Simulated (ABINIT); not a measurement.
# Quasiparticle gap of CsBr (Fm-3m) in ABINIT, part 2 of 2

How does a plane-wave GW calculation on CsBr (Fm-3m) run from the first input to the gap?

ABINIT 10.8.3; LDA and many-body steps on it, plane waves. Known limits of the many-body steps: not at the basis limit; no spin-orbit coupling; coarse k mesh.

So far. Step 2 (Ground state): The gap is direct, at Γ. Step 3 (Bands along the symmetry lines): The gap is 3.939 eV, as in the run before at this level.

## 4. Empty states on the mesh, 2×2×2 mesh, 52 bands

Level of this step: DFT, LDA, plane waves, norm-conserving pseudopotentials (ABINIT).

The sums over transitions need many empty states on a uniform mesh; this step solves for them.

The input, run.abi:

```
acell 3*1.0 Angstrom
rprim 
  -0.000000000000 3.661035059300 3.661035059300
  3.661035059300 -0.000000000000 3.661035059300
  3.661035059300 3.661035059300 -0.000000000000
ntypat 2
znucl 55 35
natom 2
typat 1 2
xred 
  0.000000000000 0.000000000000 0.000000000000
  0.500000000000 0.500000000000 0.500000000000
pp_dirpath "pseudos"
pseudos "Cs.upf, Br.upf"
ecut 18
ngkpt 2 2 2
nshiftk 1
shiftk 0 0 0
kptopt 1
chksymbreak 0
iscf -2
irdden 1
istwfk *1
nband 52
nbdbuf 4
tolwfr 1e-09
nstep 60
prtvol 0
indata_prefix "in"
outdata_prefix "out"
tmpdata_prefix "tmp"
```

Run with:

```
> OMP_NUM_THREADS=1 mpirun -n 4 abinit run.abi > log
```

Numbers of over 12 decimals in the logs are rounded to 6 here.

What it wrote:

```text
.Version 10.8.3 of ABINIT. v10.8.2 released Aug 2026.

 Symmetries : space group Fm -3 m (#225); Bravais cF (face-center cubic)
[... echo of the input left out ...]
== DATASET  1 ==================================================================
-   mpi_nproc: 4, omp_nthreads: 1 (-1 if OMP is not activated)
-    --> not optimal distribution: autoparal keyword recommended in input file <--

--- !DatasetInfo
iteration_state: {dtset: 1, }
dimensions: {natom: 2, nkpt: 3, mband: 52, nsppol: 1, nspinor: 1, nspden: 1, mpw: 2450, }
cutoff_energies: {ecut:  18.0, pawecutdg:  -1.0, }
electrons: {nelect:   1.60000000E+01, charge:   0.00000000E+00, occopt:   1.00000000E+00, tsmear:   1.00000000E-02, }

 Real(R)+Recip(G) space primitive vectors, cartesian coordinates (Bohr,Bohr^-1):
 R(1)=  0.0000000  6.9183536  6.9183536  G(1)= -0.0722715  0.0722715  0.0722715
 R(2)=  6.9183536  0.0000000  6.9183536  G(2)=  0.0722715 -0.0722715  0.0722715
 R(3)=  6.9183536  6.9183536  0.0000000  G(3)=  0.0722715  0.0722715 -0.0722715
 Unit cell volume ucvol=  6.6227485E+02 bohr^3
 Angles (23,13,12)=  6.00000000E+01  6.00000000E+01  6.00000000E+01 degrees

 getcut: wavevector=  0.0000  0.0000  0.0000  ngfft=  40  40  40
         ecut(hartree)=     18.000   => boxcut(ratio)=   2.14063

--- Pseudopotential description ------------------------------------------------
- Cs Generated using ONCVPSP code by D. R. Hamann
- 55.00000   9.00000  201201                  znucl, zion, pspdat
12 -1012 3 -1 2328                            pspcod,pspxc,lmax,lloc,mmax
     nproj     2     2     2     2
  pspatm : epsatm=   21.68725381
         --- l  ekb(1:nproj) -->
             0    6.247599    0.778427
             1    6.343167    0.797067
             2    3.778962    0.917083
[...]
pspatm: atomic psp has been read  and splines computed

- Br Generated using ONCVPSP code by D. R. Hamann
- 35.00000   7.00000  180309                  znucl, zion, pspdat
12 -1012 2 -1 1084                            pspcod,pspxc,lmax,lloc,mmax
     nproj     2     2     2     0
  pspatm : epsatm=   10.24179696
         --- l  ekb(1:nproj) -->
[...]
pspatm: atomic psp has been read  and splines computed

--------------------------------------------------------------------------------

================================================================================
 prteigrs : about to open file out_EIG
 Non-SCF case, kpt    1 (  0.00000  0.00000  0.00000), residuals and eigenvalues=
  9.52E-10  8.39E-10  5.78E-10  7.51E-10  8.84E-10  2.39E-10  6.27E-10  8.48E-10
  2.20E-10  1.91E-10  6.81E-10  7.22E-10  1.74E-10  3.75E-10  1.97E-10  1.62E-10
  3.49E-10  5.18E-10  1.61E-10  2.73E-10  5.37E-10  1.73E-10  5.50E-10  7.14E-10
[...]
2.26E-08  6.41E-10  8.36E-10  1.01E-04
 -7.2975E-01 -4.6150E-01 -2.4050E-01 -2.4050E-01 -2.4050E-01 -1.6920E-02
 -1.6920E-02 -1.6920E-02  1.2785E-01  2.1363E-01  2.1363E-01  2.1363E-01
  2.4385E-01  2.4385E-01  3.2894E-01  5.2427E-01  5.2427E-01  5.2427E-01
[...]
8.3270E-01  8.3440E-01  8.3440E-01  8.3440E-01  8.7581E-01  8.7581E-01
  8.7581E-01  1.0443E+00  1.0443E+00  1.0443E+00  1.0580E+00  1.0580E+00
  1.0580E+00  1.0838E+00  1.0838E+00  1.0851E+00
 prteigrs : prtvol=0 or 1, do not print more k-points.

--- !ResultsGS
iteration_state: {dtset: 1, }
comment   : Summary of ground state results
lattice_vectors:
- [ -0.0000000,   6.9183536,   6.9183536, ]
- [  6.9183536,  -0.0000000,   6.9183536, ]
- [  6.9183536,   6.9183536,  -0.0000000, ]
lattice_lengths: [   9.78403,    9.78403,    9.78403, ]
lattice_angles: [ 60.000,  60.000,  60.000, ] # degrees, (23, 13, 12)
lattice_volume:   6.6227485E+02
convergence: {deltae:  0.000E+00, res2:  0.000E+00, residm:  9.759E-10, diffor:  0.000E+00, }
etotal    :  -3.93504621E+01
entropy   :   0.00000000E+00
fermie    :  -1.69195381E-02
cartesian_stress_tensor: null
pressure_GPa: null
xred      :
- [  0.0000E+00,   0.0000E+00,   0.0000E+00, Cs]
- [  5.0000E-01,   5.0000E-01,   5.0000E-01, Br]
cartesian_forces: null
force_length_stats: {min: null, max: null, mean: null, }

 Integrated electronic density in atomic spheres:
 ------------------------------------------------
 Atom  Sphere_radius  Integrated_density
[...]
================================================================================

 ----iterations are completed or convergence reached----

 Mean square residual over all n,k,spin=   51.497E-11; max=  97.588E-11
 reduced coordinates (array xred) for    2 atoms
       0.000000000000      0.000000000000      0.000000000000
       0.500000000000      0.500000000000      0.500000000000

 cartesian coordinates (angstrom) at end:
    1      0.000000     0.000000     0.000000
    2      3.661035     3.661035     3.661035
 length scales=  1.889726125908  1.889726125908  1.889726125908 bohr
              =  1.000000000000  1.000000000000  1.000000000000 angstroms
 prteigrs : about to open file out_EIG
 Eigenvalues (hartree) for nkpt=   3  k points:
 kpt#   1, nband= 52, wtk=  0.12500, kpt=  0.0000  0.0000  0.0000 (reduced coord)
[...]
0.73147    0.76029    0.76029    0.76029    0.83270    0.83440    0.83440    0.83440
   0.87581    0.87581    0.87581    1.04435    1.04435    1.04435    1.05801    1.05801
   1.05801    1.08383    1.08383    1.08509
 prteigrs : prtvol=0 or 1, do not print more k-points.

== END DATASET(S) ==============================================================
================================================================================

 -outvars: echo values of variables after computation  --------
            nband          52
             nkpt           3
          spgroup         225
 [... the other variables as echoed above ...]

 Calculation completed.
```

Wall time 5.4 s (4 MPI ranks of Arm Neoverse V2, shared host); peak memory 0.25 GiB.

This step gave:

| Item | Value |
| --- | --- |
| gap | 3.939 eV |
| k of the valence top | 0, 0, 0 |
| k of the conduction bottom | 0, 0, 0 |
| least direct gap | 3.939 eV |
| k points computed | 3 |
| lowest point of the top converged band, above the valence top | 27.25 eV |

On this mesh the gap is 3.939 eV.

## 5. Screening, 2×2×2 mesh, 48 bands, screening to 87.1 eV

The RPA dielectric matrix is built and inverted for each q.

This step: RPA screening on LDA, plane waves, norm-conserving pseudopotentials.

run.abi, as its differences from that of step 4:

```diff
@@ -20,10 +20,11 @@
 chksymbreak 0
-iscf -2
-irdden 1
 istwfk *1
-nband 52
-nbdbuf 4
-tolwfr 1e-09
-nstep 60
-prtvol 0
+occopt 1
+irdwfk 1
+optdriver 3
+nband 48
+ecuteps 3.2
+inclvkb 2
+awtr 1
+symchi 1
 indata_prefix "in"
```

What it wrote:

```text
.Version 10.8.3 of ABINIT. v10.8.2 released Aug 2026.

 Symmetries : space group Fm -3 m (#225); Bravais cF (face-center cubic)
[... echo of the input left out ...]
== DATASET  1 ==================================================================
-   mpi_nproc: 4, omp_nthreads: 1 (-1 if OMP is not activated)

--- !DatasetInfo
iteration_state: {dtset: 1, }
dimensions: {natom: 2, nkpt: 3, mband: 48, nsppol: 1, nspinor: 1, nspden: 1, mpw: 2450, }
cutoff_energies: {ecut:  18.0, pawecutdg:  -1.0, }
electrons: {nelect:   1.60000000E+01, charge:   0.00000000E+00, occopt:   1.00000000E+00, tsmear:   1.00000000E-02, }

 SCREENING: Calculation of the susceptibility and dielectric matrices

 Based on a program developped by R.W. Godby, V. Olevano, G. Onida, and L. Reining.
 Incorporated in ABINIT by V. Olevano, G.-M. Rignanese, and M. Torrent.
.Using double precision arithmetic ; gwpc =  8

[... cell and pseudopotentials left out ...]
--------------------------------------------------------------------------------

 ==== K-mesh for the wavefunctions ====
 Number of points in the irreducible wedge :     3
[... list of points left out ...]
 Together with 48 symmetry operations and time-reversal symmetry
 yields     8 points in the full Brillouin Zone.

 ==== Q-mesh for the screening function ====
 Number of points in the irreducible wedge :     3
[... list of points left out ...]
 Together with 48 symmetry operations and time-reversal symmetry
 yields     8 points in the full Brillouin Zone.

 setmesh: FFT mesh size selected  =    25x   25x   25
          total number of points  =        15625

 vcoul_init : cutoff-mode = AUXILIARY_FUNCTION
 q-points for optical limit:   1
     1)      0.000010    0.000020    0.000030

- screening: taking advantage of time-reversal symmetry
- Maximum band index for partially occupied states nbvw = 8
- Remaining bands to be divided among processors   nbcw = 40
- Number of bands treated by each node ~10

 Number of electrons calculated from density =   16.0000; Expected =   16.0000
 average of density, n =  0.024159
 r_s =    2.1459
 omega_plasma =   14.9933 [eV]

 calculating chi0 at frequencies [eV] :
  1    0.000000E+00    0.000000E+00
  2    0.000000E+00    1.499327E+01

--------------------------------------------------------------------------------
  q-point number  1        q = ( 0.000000, 0.000000, 0.000000) [r.l.u.]
--------------------------------------------------------------------------------
[... chi0 elements left out ...]
 For q-point:  0.000010 0.000020 0.000030
  dielectric constant =   2.7782
  dielectric constant without local fields =   3.3116

  Average fulfillment of the sum rule on Im[epsilon] for q-point    1 :     61.67  [%]
[... wings left out ...]
  q-point number  2        q = ( 0.500000, 0.000000, 0.000000) [r.l.u.]
--------------------------------------------------------------------------------
[... chi0 elements left out ...]
  Average fulfillment of the sum rule on Im[epsilon] for q-point    2 :     76.02  [%]

 [... 1 further q-points ...]
```

The job ended after 2.5 s (4 MPI ranks; peak memory 0.1 GiB).

Numbers from this step:

* ε∞ with local fields, on this mesh, along the program's q direction: 2.778
* the same without local fields: 3.312
* plasma frequency: 14.99 eV
* plane waves in the screening matrix: 169

Local fields lower ε∞ by 16 %. On a Γ-centred mesh this coarse the value itself is usually too large, while a short band sum pulls it down.

## 6. Self-energy, 2×2×2 mesh, 48 bands, screening to 87.1 eV

The self-energy is evaluated for the states that the input lists, and the levels follow from it, in one-shot runs by the linearised quasiparticle equation.

This step: G0W0 on LDA, plane waves, norm-conserving pseudopotentials.

run.abi, as its differences from that of step 5:

```diff
@@ -23,8 +23,15 @@
 irdwfk 1
-optdriver 3
+optdriver 4
 nband 48
+gwcalctyp 0
+ecutsigx 18
+symsigma 1
+nkptgw 1
+kptgw 
+  0.0000000000 0.0000000000 0.0000000000
+bdgw 
+  6 12
 ecuteps 3.2
-inclvkb 2
-awtr 1
-symchi 1
+irdscr 1
+ppmodel 1
 indata_prefix "in"
```

What it wrote:

```text
.Version 10.8.3 of ABINIT. v10.8.2 released Aug 2026.

 Symmetries : space group Fm -3 m (#225); Bravais cF (face-center cubic)
[... echo of the input left out ...]
== DATASET  1 ==================================================================
-   mpi_nproc: 4, omp_nthreads: 1 (-1 if OMP is not activated)

--- !DatasetInfo
iteration_state: {dtset: 1, }
dimensions: {natom: 2, nkpt: 3, mband: 48, nsppol: 1, nspinor: 1, nspden: 1, mpw: 2450, }
cutoff_energies: {ecut:  18.0, pawecutdg:  -1.0, }
electrons: {nelect:   1.60000000E+01, charge:   0.00000000E+00, occopt:   1.00000000E+00, tsmear:   1.00000000E-02, }

 SIGMA: Calculation of the GW corrections

 Based on a program developped by R.W. Godby, V. Olevano, G. Onida, and L. Reining.
 Incorporated in ABINIT by V. Olevano, G.-M. Rignanese, and M. Torrent.
.Using double precision arithmetic ; gwpc =  8

[... cell and pseudopotentials left out ...]
--------------------------------------------------------------------------------

 ==== K-mesh for the wavefunctions ====
 Number of points in the irreducible wedge :     3
[... list of points left out ...]
 Together with 48 symmetry operations and time-reversal symmetry
 yields     8 points in the full Brillouin Zone.

 ==== Q-mesh for screening function ====
 Number of points in the irreducible wedge :     3
[... list of points left out ...]
 Together with 48 symmetry operations and time-reversal symmetry
 yields     8 points in the full Brillouin Zone.

 vcoul_init : cutoff-mode = AUXILIARY_FUNCTION
 q-points for optical limit:   1
     1)      0.000010    0.000020    0.000030
 setmesh: FFT mesh size selected  =    40x   40x   40
          total number of points  =        64000

 Number of electrons calculated from density =   16.0000; Expected =   16.0000
 average of density, n =  0.024159
 r_s =    2.1459
 omega_plasma =   14.9933 [eV]

 === KS Band Gaps ===
  >>>> For spin  1
   Minimum direct gap =   3.9395 [eV], located at k-point      :   0.0000  0.0000  0.0000
   Fundamental gap    =   3.9395 [eV], Top of valence bands at :   0.0000  0.0000  0.0000
                                       Bottom of conduction at :   0.0000  0.0000  0.0000
 SIGMA fundamental parameters:
 PLASMON POLE MODEL  1
 number of plane-waves for SigmaX                 2421
 number of plane-waves for SigmaC and W            169
 number of plane-waves for wavefunctions          2421
 number of bands                                    48
 number of independent spin polarizations            1
 number of spinorial components                      1
 number of k-points in IBZ                           3
 number of q-points in IBZ                           3
 number of symmetry operations                      48
 number of k-points in BZ                            8
 number of q-points in BZ                            8
 number of frequencies for dSigma/dE                 9
 frequency step for dSigma/dE [eV]                0.25
 number of omega for Sigma on real axis              0
 max omega for Sigma on real axis  [eV]           0.00
 zcut for avoiding poles [eV]                     0.10

 EPSILON^-1 parameters (SCR file):
 dimension of the eps^-1 matrix on file            169
 dimension of the eps^-1 matrix used               169
 number of plane-waves for wavefunctions          2421
 number of bands                                    48
 number of q-points in IBZ                           3
 number of frequencies                               2
 number of real frequencies                          1
 number of imag frequencies                          1

 matrix elements of self-energy operator (all in [eV])

 Perturbative Calculation

--- !SelfEnergy_ee
iteration_state: {dtset: 1, }
kpoint     : [   0.000,    0.000,    0.000, ]
spin       : 1
KS_gap     :    3.939
QP_gap     :    6.070
Delta_QP_KS:    2.130
data: !SigmaeeData |
     Band     E0 <VxcDFT>   SigX SigC(E0)      Z dSigC/dE  Sig(E)    E-E0       E
        6  -0.460 -12.366 -15.784   2.378   0.811  -0.233 -13.209  -0.843  -1.304
        7  -0.460 -12.366 -15.784   2.378   0.811  -0.233 -13.209  -0.843  -1.304
        8  -0.460 -12.366 -15.784   2.378   0.811  -0.233 -13.209  -0.843  -1.304
        9   3.479  -6.429  -2.418  -2.520   0.864  -0.158  -5.142   1.287   4.766
       10   5.813  -7.333  -2.997  -2.522   0.853  -0.172  -5.785   1.548   7.361
       11   5.813  -7.333  -2.997  -2.522   0.853  -0.172  -5.785   1.548   7.361
       12   5.813  -7.333  -2.997  -2.522   0.853  -0.172  -5.785   1.548   7.361

== END DATASET(S) ==============================================================
================================================================================

 -outvars: echo values of variables after computation  --------
           etotal      0.0000000000E+00
            nband          48
             nkpt           3
          spgroup         225
 [... the other variables as echoed above ...]

 Calculation completed.
```

Elapsed: 2.5 s, on 4 MPI ranks; peak memory 0.12 GiB.

This step gave:

* G0W0 gap on the points computed: 6.07 eV
* starting gap on the mesh: 3.939 eV
* k of the valence top: 0, 0, 0
* k of the conduction bottom: 0, 0, 0
* Z at the valence top: 0.811
* Z at the conduction bottom: 0.864
* least direct G0W0 gap on the computed points: 6.07 eV

The gap on the mesh goes from 3.94 eV to 6.07 eV, a correction of +2.13 eV.

Limits: finite bands, cutoff and mesh; no spin-orbit coupling; coarse k mesh. v1 is the top filled band, c1 the lowest empty one. Levels before and after the correction, in eV, zero at the valence-band top of each column:

|  | conduction bottom | valence top |
| --- | --- | --- |
| Kohn-Sham | 3.94 | 0.00 |
| G0W0 | 6.07 | 0.00 |

|  | level | energy (eV) |
| --- | --- | --- |
| Kohn-Sham | Γ v3-v1 | 0.000 |
| Kohn-Sham | Γ c1 | 3.939 |
| Kohn-Sham | Γ c2-c4 | 6.274 |
| G0W0 | Γ v3-v1 | 0.000 |
| G0W0 | Γ c1 | 6.070 |
| G0W0 | Γ c2-c4 | 8.665 |

## 7. Where the time went

Times are wall times on 4 MPI ranks of Arm Neoverse V2, shared host, good to a factor of about two.

| step | time | share | memory (GiB) |
| --- | --- | --- | --- |
| ground state | 6.1 s | 22 % | 0.29 |
| bands along the symmetry lines | 11 s | 40 % | 0.27 |
| empty states on the mesh | 5.4 s | 20 % | 0.25 |
| screening | 2.5 s | 9 % | 0.1 |
| self-energy | 2.5 s | 9 % | 0.12 |

## 8. Results

| Property | Result |
| --- | --- |
| LDA gap | 3.94 eV, direct |
| G0W0 gap on the mesh | 6.07 eV |
| GW settings | 2×2×2 mesh, 48 bands, screening to 87.1 eV, Godby-Needs plasmon pole |
| known limits | not at the basis limit; no spin-orbit coupling; coarse k mesh |

What this shows: G0W0 moves the gap on the mesh from 3.94 eV to 6.07 eV (+2.13 eV), with Z of 0.81 and 0.86 at the edges. Local fields lower the RPA ε∞ on this mesh from 3.31 to 2.78; a Γ-centred mesh this coarse tends to raise both, most where the direct gap is narrow, while a short band sum lowers them. Only 1 of the mesh's irreducible points was corrected, so a valley elsewhere could overtake. The dearest step here is «bands along the symmetry lines». Bands and cutoff are finite, so the gap is not at the basis limit. The miss can reach some tenths of an eV and take either sign; the mesh is an error of its own. In the G0W0 run levels were corrected at 1 k point alone, so a gap called «on the mesh» is the least over those, and an edge elsewhere would be missed. The 2×2×2 mesh is coarse for this cell, which bears on the long-range parts of exchange and screening. The many-body steps are scalar-relativistic: spin-orbit coupling is not in them.

[Paths, hosts, dates, memory and timing lines, banners, echoed tables and standing remarks are left out of the program output.]

[Logs are printed without paths, hosts, clocks, repeated set-up lines and the standing remarks that a program may print on its own settings, such as how far it seeks lower states.]

[Runs of the session that timed out or met a known fault of the program may be left out.]

[Hosts, paths, dates, database ids (printed as entryN), source tags and the programs' standing remarks are cut or masked in the printed files.]

[G0W0 gaps are taken among the corrected bands and points alone; a level outside them can change the order at an edge.]

[Where the unnamed code stands beside ABINIT at settings called matched, ABINIT's density can come from a denser mesh and the files from another edition; pairs whose starting gaps differed by over 0.03 eV were left out, so agreement reads better than it is.]
